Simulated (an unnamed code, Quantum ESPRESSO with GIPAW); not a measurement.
# From a field gradient to a quadrupolar line: 87Rb in RbHO

A plane-wave PAW calculation (PBEsol, the unnamed code) gives this electric field gradient, in 10²¹ V/m² and Cartesian axes, at one Rb site of RbHO (atom 1; RbO5; site symmetry m):

```
     -0.0919        0.0000       -2.9428
      0.0000       -2.2418        0.0000
     -2.9428        0.0000        2.3337
```

87Rb has spin 3/2, Q = 0.1335 barn and |γ|/2π = 13.9814 MHz/T. The cell is the Pnma form of a database entry, atoms relaxed, static and at 0 K. 

**Task.** Find C_Q, η_Q and ν_Q, and the shift and width of the central transition under fast MAS at 11.7 T and 18.8 T.

1. The tensor is symmetric and traceless. Its eigenvalues, ordered by size, are V_xx = -2.0620, V_yy = -2.2418 and V_zz = 4.3038.

2. η_Q = (V_xx − V_yy)/V_zz = 0.042.

3. C_Q = eQV_zz/h. One unit of 10²¹ V/m² with one barn gives 24.18 MHz, so C_Q = 24.18 × 0.1335 × 4.3038 = 13.893 MHz. A spectrum shows its size, not its sign.

4. ν_Q = 3C_Q/[2I(2I−1)] = 6.946 MHz in size, and P_Q = |C_Q|√(1 + η²/3) = 13.897 MHz.

5. The resonances lie at ν0 = 163.58 and 262.85 MHz, so ν_Q/ν0 is 0.042 at most and second order holds. The centre of gravity moves by δ_Q = −(3/40)(P_Q/ν0)² F × 10⁶ ppm, with F = [I(I+1) − 3/4]/[I²(2I−1)²] = 0.3333: -180 ppm at 11.7 T and -69.9 ppm at 18.8 T.

6. Summing the second-order term over orientations gives a full width of 392 ppm (64 kHz) and 152 ppm (40 kHz). In ppm both fall as 1/B²: (11.7/18.8)² = 0.387. The spinning rate must pass the static width for this shape to show cleanly.

Cost of the run (unnamed code, SCF and fields at the nuclei, PBEsol, RbHO, 12 atoms, k-mesh 4×6×3, cutoff 420 eV): 3 s of wall time on 4 threads of Arm Neoverse V1, shared host.

[Banner, clock, file and message-heading lines were taken out of the pw.x and gipaw.x logs.]

[Logs are printed without paths, hosts, clocks, repeated set-up lines and the standing remarks that a program may print on its own settings, such as how far it seeks lower states.]

[Hosts, paths, dates, database ids (printed as entryN), source tags and the programs' standing remarks are cut or masked in the printed files.]

[This study's Quantum ESPRESSO runs used a patched development version (8.0dev).]
